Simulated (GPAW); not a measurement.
# Al K-edge XANES of Al (Aluminum, Fm-3m), part 2 of 3

Aim: the near-edge shape at the Al K edge of Al (Aluminum, Fm-3m), and what the core hole does to it.

GPAW 26.7.0; X-ray absorption from dipole matrix elements to empty bands, plane-wave PAW PBE.

So far. Step 2 (Ground state of the crystal): The mesh shows no gap, so the system is treated as a metal and the core electron is put at the Fermi level (neutral cell). Step 3 (Spectrum without a core hole, Al atom 1): Main maxima below 22 eV (height): 1.1 eV (0.69), 2.8 eV (0.73), 6.4 eV (1.20) and 15.5 eV (1.26). A K edge sees empty p states on the absorber.

## Step 5: Spectrum with XCH, Al atom 1

The holes are 7.0 Å apart. In GPAW the data set carries the hole's charge, so charge=0 means a charged cell and charge=-1 a neutral one. The excited electron is kept in the cell, where it fills the lowest empty states and screens the hole. After the field has converged, empty bands are computed with the density fixed and the dipole matrix elements are summed.

The input, xas.py:

```python
import numpy as np
from ase import Atoms
from ase.parallel import parprint, paropen
from gpaw import GPAW, PW, FermiDirac, Mixer, MixerDif, setup_paths
from gpaw.test import gen
setup_paths.insert(0, '.')
gen('Al', name='fch1s', xcname='PBE', corehole=(1, 0, 1), write_xml=True)
from gpaw.mpi import world
world.barrier()

atoms = Atoms('Al16',
    cell=[[4.04961, 4.04961, 4.04961],
     [4.04961, -4.04961, 4.04961],
     [4.04961, 4.04961, -4.04961]],
    scaled_positions=[[0, 0, 0],
     [0.25, 0, 0.25],
     [0.25, 0.25, 0],
     [0.5, 0, 0.5],
     [0.5, 0.25, 0.25],
     [0.5, 0.5, 0],
     [0, 0.25, 0.75],
     [0, 0.5, 0.5],
     [0, 0.75, 0.25],
     [0.75, 0, 0.75],
     [0.75, 0.25, 0.5],
     [0.75, 0.5, 0.25],
     [0.75, 0.75, 0],
     [0.25, 0.5, 0.75],
     [0.25, 0.75, 0.5],
     [0.5, 0.75, 0.75]],
    pbc=True)
atoms.calc = calc = GPAW(legacy_gpaw=True, mode=PW(430), xc='PBE', setups={0: 'fch1s'},
    kpts={'size': (4, 4, 4), 'gamma': True}, occupations=FermiDirac(0.1),
    charge=-1, mixer=Mixer(0.1, 5, 50), maxiter=150,
    convergence={'density': 0.0001}, txt='scf.txt')
energy = atoms.get_potential_energy() + calc.get_reference_energy()
ef = calc.get_fermi_level()
out = dict(energy=energy, fermi=ef, forces=atoms.get_forces().tolist())
parprint(f'all-electron energy {energy:.4f} eV, Fermi level {ef:.4f} eV')
ev = np.array([[calc.get_eigenvalues(k, s) for k in range(len(calc.get_ibz_k_points()))] for s in range(calc.get_number_of_spins())])
out['homo'], out['lumo'], out['counts'] = ev[ev < ef].max(), ev[ev > ef].min(), sorted(set((ev < ef).sum((0, 2)).tolist()))
out['filled'] = (ev[:, 0] < ef).sum(1).tolist()

from ase.units import Ha
from gpaw.xas import dipole_matrix_elements
nb = int(calc.get_number_of_electrons() / 2) + 161
top, nb = nb, nb + 8 + nb // 12
nscf = calc.fixed_density(kpts={'size': (5, 5, 5), 'gamma': True}, nbands=nb,
    convergence={'bands': top, 'eigenstates': 1e-5}, maxiter=60, txt='nscf.txt')
cell = atoms.cell.array
ops = [cell.T @ U.T @ np.linalg.inv(cell.T) for U in nscf.wfs.kd.symmetry.op_scc]
E = np.arange(-6, 34, 0.1)
fwhm = np.interp(E, [4, 25], [0.9, 3.5])
Y, X, zero, highest = 0, 0, 1e9, 1e9
for spin in range(nscf.get_number_of_spins()):
    wfs = nscf.wfs
    A = dipole_matrix_elements(wfs.setups[0])
    eps = np.zeros((wfs.kd.nibzkpts, nb))
    d = np.zeros((3, A.shape[1], wfs.kd.nibzkpts, nb), complex)
    for kpt in wfs.kpt_u:
        if kpt.s == spin and 0 in kpt.P_ani:
            eps[kpt.k] = kpt.eps_n * Ha
            d[:, :, kpt.k] = (kpt.weight * wfs.nspins / 2) ** 0.5 * np.inner(A, kpt.P_ani[0])
    world.sum(eps)
    world.sum(d)
    T = np.einsum('amkn,bmkn->abkn', d, d.conj()).real
    T = sum(np.einsum('ai,ijkn,bj->abkn', R, T, R) for R in ops) / len(ops)
    empty = eps > ef
    zero, highest = min(zero, eps[empty].min()), min(highest, eps[:, top - 1].min())
    lines = [(eps, T, empty)] if spin == 0 else lines + [(eps, T, empty)]
for eps, T, empty in lines:
    f = np.einsum('aakn->akn', T).reshape(3, -1)
    x = eps.ravel() - zero
    w = np.interp(x, E, fwhm) / 2.35482
    g = np.exp(-0.5 * ((E[:, None] - x) / w) ** 2) / (w * (2 * np.pi) ** 0.5)
    Y = Y + (f * empty.ravel()) @ g.T
    X = X + (f * ~empty.ravel()) @ g.T
out.update(E=E.round(2).tolist(), xas=Y.tolist(), xes=X.tolist(), zero=zero, valid=highest - zero, nk=len(eps), nb=nb)
for i in range(0, len(E), 10):
    parprint(f'{E[i]:7.2f}', *(f'{v:10.3e}' for v in Y[:, i]))
import json
with paropen('out.json', 'w') as f:
    json.dump(out, f)
```

Launch:

```bash
> OMP_NUM_THREADS=1 mpirun -n 4 gpaw python xas.py
```

Numbers of over 12 decimals in the logs are rounded to 6 here.

The program printed:

```text
Input parameters:
  charge: -1
  convergence: {density: 0.0001}
  kpts: {gamma: True,
         size: (4, 4, 4)}
  maxiter: 150
  mixer: {backend: pulay,
          beta: 0.1,
          method: separate,
          nmaxold: 5,
          weight: 50}
  mode: {ecut: 430.0,
         name: pw}
  occupations: {fixmagmom: False,
                name: fermi-dirac,
                width: 0.1}
  setups: {0: fch1s}
  xc: PBE

Initialize ...

[... PAW data sets ...]

Reference energy: -104074.568031  # eV

Spin-paired calculation

[... convergence settings ...]
Symmetries present (total): 48
  [... symmetry matrices ...]

64 k-points: 4 x 4 x 4 Monkhorst-Pack grid + [1/8,1/8,1/8]
8 k-points in the irreducible part of the Brillouin zone
       k-points in crystal coordinates                weights
   0:     0.00000000    0.00000000    0.00000000          1/64
   1:     0.25000000   -0.25000000   -0.25000000          2/64
   2:     0.25000000    0.25000000    0.00000000         12/64
   3:     0.25000000    0.25000000    0.25000000          6/64
   4:     0.50000000    0.25000000    0.25000000         24/64
   5:     0.50000000    0.50000000    0.00000000          6/64
   6:     0.50000000    0.50000000    0.25000000         12/64
   7:     0.50000000    0.50000000    0.50000000          1/64

Wave functions: Plane wave expansion
  Cutoff energy: 430.000 eV
  Number of coefficients (min, max): 5363, 5425
  Pulay-stress correction: 0.000000 eV/Ang^3 (de/decut=0.000000)
  Using FFTW library
  Wavefunction extrapolation:
    Improved wavefunction reuse through dual PAW basis

Occupation numbers: Fermi-Dirac:
  width: 0.1000  # eV

Eigensolver
   Davidson(niter=2)

Densities:
  Coarse grid: 35*35*35 grid
  Fine grid: 70*70*70 grid
  Total Charge: 0.000000

Density mixing:
  Method: separate
  Backend: pulay
  Linear mixing parameter: 0.1
  old densities: 5
  Width of damping distribution: 1.1
  Damping of long wavelength oscillations: 50

[... Hamiltonian set-up ...]
Number of atoms: 16
Number of atomic orbitals: 64
Number of bands in calculation: 34
Number of valence electrons: 49
Bands to converge: occupied

... initialized

Initializing position-dependent things.

Density initialized from atomic densities
Creating initial wave functions:
  34 bands from LCAO basis set

                       Al
                         Al

                  Al      Al
                   Al      Al Al
             Al      AlAl
                 Al
              Al         Al
        Al        Al
                   Al

Atomic positions and initial magnetic moments

Positions:
   0 Al     0.000000    0.000000    0.000000    ( 0.0000,  0.0000,  0.0000)
   1 Al     2.024805    2.024805    0.000000    ( 0.0000,  0.0000,  0.0000)
   2 Al     2.024805    0.000000    2.024805    ( 0.0000,  0.0000,  0.0000)
   3 Al     4.049610    4.049610    0.000000    ( 0.0000,  0.0000,  0.0000)
   4 Al     4.049610    2.024805    2.024805    ( 0.0000,  0.0000,  0.0000)
   5 Al     4.049610    0.000000    4.049610    ( 0.0000,  0.0000,  0.0000)
   6 Al     4.049610    2.024805   -2.024805    ( 0.0000,  0.0000,  0.0000)
[...]
13 Al     6.074415    2.024805   -0.000000    ( 0.0000,  0.0000,  0.0000)
  14 Al     6.074415    0.000000    2.024805    ( 0.0000,  0.0000,  0.0000)
  15 Al     8.099220    2.024805    2.024805    ( 0.0000,  0.0000,  0.0000)

Unit cell:
           periodic     x           y           z      points  spacing
  1. axis:    yes    4.049610    4.049610    4.049610    35     0.1636
  2. axis:    yes    4.049610   -4.049610    4.049610    35     0.1636
  3. axis:    yes    4.049610    4.049610   -4.049610    35     0.1636

  Lengths:   7.014130   7.014130   7.014130
  Angles:  109.471221  70.528779  70.528779

Effective grid spacing dv^(1/3) = 0.1837

iter:   1   -72.190240
iter:   2   -70.168136   -1.87  -0.81
iter:   3   -69.228208   -1.72  -0.91
iter:   4   -69.200838   -3.18  -1.06
iter:   5   -69.205542   -3.58  -1.45
iter:   6   -69.205182c  -3.90  -2.26
iter:   7   -69.203445c  -4.44  -2.49
iter:   8   -69.205384c  -4.44  -2.76
iter:   9   -69.203483c  -4.48  -2.55
iter:  10   -69.203482c  -6.55  -3.61
iter:  11   -69.203503c  -6.16  -3.67
iter:  12   -69.203474c  -6.22  -3.44
iter:  13   -69.203474c  -8.55c -4.20c

Converged after 13 iterations.

Dipole moment: (-0.000000, -0.000000, -0.000000) |e|*Ang

Energy contributions relative to reference atoms: (reference = -104074.568031)

Kinetic:        +60.951247
Potential:      -34.361041
External:        +0.000000
XC:             -95.539988
Entropy (-ST):   -0.206270
Local:           -0.150557
SIC:             +0.000000
--------------------------
Free energy:    -69.306609
Extrapolated:   -69.203474

Showing only first 2 kpts
 Kpt  Band  Eigenvalues  Occupancy
  0    22      8.33837    0.00007
  0    23      8.33837    0.00007
  0    24      8.33837    0.00007
  0    25      8.38692    0.00004

  1    22      6.38508    1.99980
  1    23      6.39996    1.99977
  1    24      6.39996    1.99977
[...]
Fermi level: 7.30624

No gap
No difference between direct/indirect transitions

Forces in eV/Ang:
  0 Al   -0.00000   -0.00000    0.00000
  1 Al   -0.04988   -0.04988   -0.00000
  2 Al   -0.04988    0.00000   -0.04988
  3 Al   -0.00000    0.00000    0.00000
  4 Al    0.00000    0.04988    0.04988
  5 Al    0.00000   -0.00000   -0.00000
  6 Al    0.00000    0.04988   -0.04988
[...]
13 Al    0.04988   -0.04988    0.00000
 14 Al    0.04988    0.00000   -0.04988
 15 Al    0.00000   -0.04988   -0.04988
Scalar-relativistic atomic PBE calculation for Al (Aluminium, Z=13)
Core hole in 1s state (1s occupation: 1.0)
450 radial gridpoints.
|------------------------------------------------|
|------------------------------------------------|
[... the atom generator's iteration count ...]

Energy contributions:
-------------------------
Kinetic:     +184.765236
XC:           -14.896209
Potential:   -354.468924
-------------------------
Total:       -184.599897

state      eigenvalue         ekin         rmax
-----------------------------------------------
1s^1.0 :   -60.636300    82.700333        0.077
2s^2.0 :    -5.219564    12.417049        0.471
2p^6.0 :    -3.893803    12.090812        0.390
3s^2.0 :    -0.681863     1.698318        1.791
3p^1.0 :    -0.434383     1.289297        2.020
-----------------------------------------------
(units: Bohr and Hartree)

Generating PAW setup
Kinetic energy of the core from tauc = 180.397025
Cutoffs:
rc(s)=2.050
rc(p)=2.050
rc(d)=2.050
rc(vbar)=1.845
rc(comp)=2.050
rc(nct)=2.050

Kinetic energy of the core states: 180.079303
Charge: 1.0
Core electrons: 9.0
Valence electrons: 3.0
Pseudo-core charge: 0.164936
Shape function alpha=2.380
Pseudo-electron charge 3.417904
state    eigenvalue         norm
--------------------------------
3s(2) :    -0.681863     1.122160
*s    :     0.318137
3p(1) :    -0.434383     1.008647
*p    :     0.565617
*d    :     0.000000
--------------------------------

Diagonalizing with gridspacing h=0.050

state   all-electron     PAW
-------------------------------
3s:      -0.681863    -0.682021
3p:      -0.434383    -0.434559
*d:                   -0.135907
*f:                   -0.021975
-------------------------------
all-electron energy -104143.7715 eV, Fermi level 7.3062 eV
[...]
31.00  7.574e-06  7.574e-06  7.574e-06
  32.00  9.149e-06  9.149e-06  9.149e-06
  33.00  9.549e-06  9.549e-06  9.549e-06
```

Elapsed: 1.7 min, on 4 MPI ranks of Arm Neoverse V2, shared host; peak memory 0.35 GiB.

The Al K spectrum, Al atom 1, excited-electron core hole (neutral cell) (energy from the lowest empty level; intensity scaled to a mean of 1 over the first 20 eV):

| E (eV) | intensity |
| --- | --- |
| -2.0 | 0.00 |
| -1.5 | 0.00 |
| -1.0 | 0.01 |
| -0.5 | 0.14 |
| 0.0 | 0.60 |
| 0.5 | 0.92 |
| 1.0 | 0.97 |
| 1.5 | 0.89 |
| 2.0 | 0.91 |
| 2.5 | 1.14 |
| 3.0 | 1.18 |
| 3.5 | 1.13 |
| 4.0 | 1.16 |
| 4.5 | 1.19 |
| 5.0 | 1.42 |
| 5.5 | 1.48 |
| 6.0 | 1.28 |
| 6.5 | 1.13 |
| 7.0 | 1.04 |
| 7.5 | 1.03 |
| 8.0 | 1.05 |
| 8.5 | 0.97 |
| 9.0 | 0.83 |
| 9.5 | 0.81 |
| 10.0 | 0.95 |
| 10.5 | 1.08 |
| 11.0 | 1.12 |
| 11.5 | 1.10 |
| 12.0 | 1.09 |
| 12.5 | 1.10 |
| 13.0 | 1.11 |
| 13.5 | 1.09 |
| 14.0 | 1.06 |
| 14.5 | 1.01 |
| 15.0 | 0.97 |
| 15.5 | 0.93 |
| 16.0 | 0.89 |
| 16.5 | 0.86 |
| 17.0 | 0.82 |
| 17.5 | 0.78 |
| 18.0 | 0.74 |
| 18.5 | 0.70 |
| 19.0 | 0.67 |
| 19.5 | 0.65 |
| 20.0 | 0.64 |
| 20.5 | 0.62 |
| 21.0 | 0.60 |
| 21.5 | 0.57 |
| 22.0 | 0.53 |
| 22.5 | 0.49 |
| 23.0 | 0.45 |
| 23.5 | 0.41 |
| 24.0 | 0.38 |
| 24.5 | 0.34 |
| 25.0 | 0.31 |
| 25.5 | 0.28 |
| 26.0 | 0.25 |
| 26.5 | 0.24 |
| 27.0 | 0.25 |
| 27.5 | 0.27 |
| 28.0 | 0.31 |
| 28.5 | 0.38 |

Main maxima below 24 eV (height): 1.0 eV (0.97), 2.8 eV (1.21), 5.3 eV (1.51), 7.9 eV (1.05), 11.0 eV (1.12) and 13.0 eV (1.11). 

The total-energy difference is 1571.15 eV. One term is added: -13.99 eV, since the hole is spin-paired here and a spin-polarised one costs that much less in the free atom (computed apart). The photon energy is then 1557.16 eV. The tabulated edge of the element is 1559 eV. The functional leaves an error of a few eV in such absolute values.

## Step 6: Spectrum with HCH, Al atom 1

The holes are 7.0 Å apart. The data set carries half a charge, which charge=0 leaves uncompensated but for the background. Half a hole is Slater's transition state, a compromise that weakens the attraction. After the field has converged, empty bands are computed with the density fixed and the dipole matrix elements are summed.

Changed against the first core-hole run: core hole from full to half.

xas.py, as its differences from that of step 5:

```diff
@@ -6,3 +6,3 @@
 setup_paths.insert(0, '.')
-gen('Al', name='fch1s', xcname='PBE', corehole=(1, 0, 1), write_xml=True)
+gen('Al', name='hch1s', xcname='PBE', corehole=(1, 0, 0.5), write_xml=True)
 from gpaw.mpi import world
@@ -31,5 +31,5 @@
     pbc=True)
-atoms.calc = calc = GPAW(legacy_gpaw=True, mode=PW(430), xc='PBE', setups={0: 'fch1s'},
+atoms.calc = calc = GPAW(legacy_gpaw=True, mode=PW(430), xc='PBE', setups={0: 'hch1s'},
     kpts={'size': (4, 4, 4), 'gamma': True}, occupations=FermiDirac(0.1),
-    charge=-1, mixer=Mixer(0.1, 5, 50), maxiter=150,
+    charge=0, mixer=Mixer(0.1, 5, 50), maxiter=150,
     convergence={'density': 0.0001}, txt='scf.txt')
```

The program printed:

```text
Input parameters:
  convergence: {density: 0.0001}
  kpts: {gamma: True,
         size: (4, 4, 4)}
  maxiter: 150
  mixer: {backend: pulay,
          beta: 0.1,
          method: separate,
          nmaxold: 5,
          weight: 50}
  mode: {ecut: 430.0,
         name: pw}
  occupations: {fixmagmom: False,
                name: fermi-dirac,
                width: 0.1}
  setups: {0: hch1s}
  xc: PBE

Initialize ...

[...]
*p    :     0.751477
*d    :     0.000000
--------------------------------

Diagonalizing with gridspacing h=0.050

state   all-electron     PAW
-------------------------------
3s:      -0.467482    -0.467598
3p:      -0.248523    -0.248631
*d:                   -0.035219
*f:                    0.024480
-------------------------------
all-electron energy -104949.1850 eV, Fermi level 7.1909 eV
[...]
32.00  7.965e-06  7.965e-06  7.965e-06
  33.00  8.884e-06  8.884e-06  8.884e-06
[key lines of the parts left out:]
Converged after 13 iterations.
Dipole moment: (-0.000000, -0.000000, -0.000000) |e|*Ang
Free energy:    -67.171824
Fermi level: 7.19089
```

Wall time 100 s (4 MPI ranks); peak memory 0.35 GiB; 6.6 min of CPU time.

| E (eV) | first run | this run |
| --- | --- | --- |
| -2.0 | 0.00 | 0.00 |
| -1.0 | 0.01 | 0.00 |
| 0.0 | 0.60 | 0.33 |
| 1.0 | 0.97 | 0.78 |
| 2.0 | 0.91 | 0.67 |
| 3.0 | 1.18 | 1.01 |
| 4.0 | 1.16 | 0.97 |
| 5.0 | 1.42 | 1.17 |
| 6.0 | 1.28 | 1.28 |
| 7.0 | 1.04 | 1.11 |
| 8.0 | 1.05 | 1.03 |
| 9.0 | 0.83 | 0.96 |
| 10.0 | 0.95 | 0.89 |
| 11.0 | 1.12 | 1.11 |
| 12.0 | 1.09 | 1.13 |
| 13.0 | 1.11 | 1.16 |
| 14.0 | 1.06 | 1.18 |
| 15.0 | 0.97 | 1.13 |
| 16.0 | 0.89 | 1.06 |
| 17.0 | 0.82 | 0.99 |
| 18.0 | 0.74 | 0.91 |
| 19.0 | 0.67 | 0.82 |
| 20.0 | 0.64 | 0.76 |
| 21.0 | 0.60 | 0.72 |
| 22.0 | 0.53 | 0.64 |
| 23.0 | 0.45 | 0.54 |
| 24.0 | 0.38 | 0.44 |
| 25.0 | 0.31 | 0.35 |
| 26.0 | 0.25 | 0.28 |
| 27.0 | 0.25 | 0.24 |
| 28.0 | 0.31 | 0.26 |

Against the first run the r.m.s. difference is 15 %. The highest intensity below 16 eV goes from 5.3 eV (1.51) to 5.7 eV (1.32).

## Step 7: Reference energy of the supercell

The mesh changes for the next run, so it gets a reference energy of its own.

The input, scf.py:

```python
import numpy as np
from ase import Atoms
from ase.parallel import parprint, paropen
from gpaw import GPAW, PW, FermiDirac, Mixer, MixerDif, setup_paths
from gpaw.test import gen
setup_paths.insert(0, '.')
gen('Al', name='nch1s', xcname='PBE', corehole=(1, 0, 0), write_xml=True)
from gpaw.mpi import world
world.barrier()

atoms = Atoms('Al16',
    cell=[[4.04961, 4.04961, 4.04961],
     [4.04961, -4.04961, 4.04961],
     [4.04961, 4.04961, -4.04961]],
    scaled_positions=[[0, 0, 0],
     [0.25, 0, 0.25],
     [0.25, 0.25, 0],
     [0.5, 0, 0.5],
     [0.5, 0.25, 0.25],
     [0.5, 0.5, 0],
     [0, 0.25, 0.75],
     [0, 0.5, 0.5],
     [0, 0.75, 0.25],
     [0.75, 0, 0.75],
     [0.75, 0.25, 0.5],
     [0.75, 0.5, 0.25],
     [0.75, 0.75, 0],
     [0.25, 0.5, 0.75],
     [0.25, 0.75, 0.5],
     [0.5, 0.75, 0.75]],
    pbc=True)
atoms.calc = calc = GPAW(legacy_gpaw=True, mode=PW(430), xc='PBE', setups={0: 'nch1s'},
    kpts={'size': (3, 3, 3), 'gamma': True}, occupations=FermiDirac(0.1),
    charge=0, mixer=Mixer(0.1, 5, 50), maxiter=150,
    convergence={'density': 0.0001}, txt='scf.txt')
energy = atoms.get_potential_energy() + calc.get_reference_energy()
ef = calc.get_fermi_level()
out = dict(energy=energy, fermi=ef, forces=atoms.get_forces().tolist())
parprint(f'all-electron energy {energy:.4f} eV, Fermi level {ef:.4f} eV')
ev = np.array([[calc.get_eigenvalues(k, s) for k in range(len(calc.get_ibz_k_points()))] for s in range(calc.get_number_of_spins())])
out['homo'], out['lumo'], out['counts'] = ev[ev < ef].max(), ev[ev > ef].min(), sorted(set((ev < ef).sum((0, 2)).tolist()))
out['filled'] = (ev[:, 0] < ef).sum(1).tolist()
import json
with paropen('out.json', 'w') as f:
    json.dump(out, f)
```

Launch:

```bash
> OMP_NUM_THREADS=1 mpirun -n 4 gpaw python scf.py
```

The program printed:

```text
Input parameters:
  convergence: {density: 0.0001}
  kpts: {gamma: True,
         size: (3, 3, 3)}
  maxiter: 150
  mixer: {backend: pulay,
          beta: 0.1,
          method: separate,
          nmaxold: 5,
          weight: 50}
  mode: {ecut: 430.0,
         name: pw}
  occupations: {fixmagmom: False,
                name: fermi-dirac,
                width: 0.1}
  setups: {0: nch1s}
  xc: PBE

Initialize ...

[...]
3s(2) :    -0.284901     1.047805
*s    :     0.715099
3p(1) :    -0.099662     0.998886
*p    :     0.900338
*d    :     0.000000
--------------------------------

Diagonalizing with gridspacing h=0.050

state   all-electron     PAW
-------------------------------
3s:      -0.284901    -0.284982
3p:      -0.099662    -0.099717
*d:                    0.026616
*f:                    0.063447
-------------------------------
all-electron energy -105715.3955 eV, Fermi level 7.4886 eV
[key lines of the parts left out:]
Converged after 12 iterations.
Dipole moment: (0.000000, -0.000000, 0.000000) |e|*Ang
Free energy:    -60.687944
Fermi level: 7.48856
```

Elapsed: 8.2 s, on 4 MPI ranks; peak memory 0.27 GiB; 32 s of CPU time.

Reference energy: -105715.395 eV with the cores included.

[end of part 2 of 3]

[Banner, clock and machine lines of the logs are left out without a mark of their own.]

[Logs are printed without paths, hosts, clocks, repeated set-up lines and the standing remarks that a program may print on its own settings, such as how far it seeks lower states.]

[Hosts, paths, dates, database ids (printed as entryN), source tags and the programs' standing remarks are cut or masked in the printed files.]

[Lists of maxima count a maximum above −3 eV only where it reaches 4 % of the highest in the window and stands out from its surroundings by 2 % of it (1.5 % where it reaches 55 %); shoulders and weaker maxima are passed over, and of the rest the first, up to two pre-edge ones and the few strongest are named.]
